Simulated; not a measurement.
**Magnetic state of YTiGe from several starts**

The structure is tetragonal, space group P4/nmm (No. 129). Conventional cell: a = 4.049 Å, b = 4.049 Å, c = 7.630 Å, α = 90.00°, β = 90.00°, γ = 90.00°. Y has 5 Ge at 2.94 to 3.06 Å nearest. Ti has 4 Ge at 2.82 Å and 4 Ti at 2.86 Å nearest. Nearest to Ge lie 4 Ti at 2.82 Å and 5 Y at 2.94 to 3.06 Å. Farther neighbours are not listed.

```
Y Ti Ge
1.0
     4.04900    0.00000    0.00000
     0.00000    4.04900    0.00000
     0.00000    0.00000    7.63000
Y Ti Ge
2 2 2
Direct
  0.50000 0.00000 0.65800
  0.00000 0.50000 0.34200
  0.00000 0.00000 0.00000
  0.50000 0.50000 0.00000
  0.50000 0.00000 0.25700
  0.00000 0.50000 0.74300
```

| Property | Result |
| --- | --- |
| method | LDA; plane-wave spin-polarised DFT, collinear, default PAW files, self-consistent single point (and 1 further level or step) |
| program | unnamed code |
| settings of one run | cutoff 420 eV, 10×10×6 k-mesh, Fermi-Dirac occupations, smearing width 0.1 eV, search for lower states off, start orbitals atoms, PAW set soft 2 |
| cost | 2 runs, 50 s in all on 4 threads of AMD EPYC 7B13 (Zen 3), shared host (the runs of this entry) |
| notes | The program’s warnings: seeded moment not kept. Functional: LDA. The cell is a database entry; whether it is the phase that this substance takes at low temperature was not checked, so the results belong to this structure alone. The program’s own search for lower states was off in the run that this rests on. |
| lowest state found | non-magnetic |
| starts that kept a moment | 0 of 2 |

None of the 2 starts keeps a moment, so these runs find no magnetism at this level; orders in larger cells may still exist. The runs' energies spread over under 0.001 meV an atom.

[Logs and program files are shortened in this print: banners, set-up blocks, solver, clock and traceback lines can be left out without a mark of their own.]

[Logs are printed without paths, hosts, clocks, repeated set-up lines and the standing remarks that a program may print on its own settings, such as how far it seeks lower states.]

[Hosts, paths, dates, database ids (printed as entryN), source tags and the programs' standing remarks are cut or masked in the printed files.]

[Where a cell is said to come from a database of computed structures, the database is the Materials Project.]
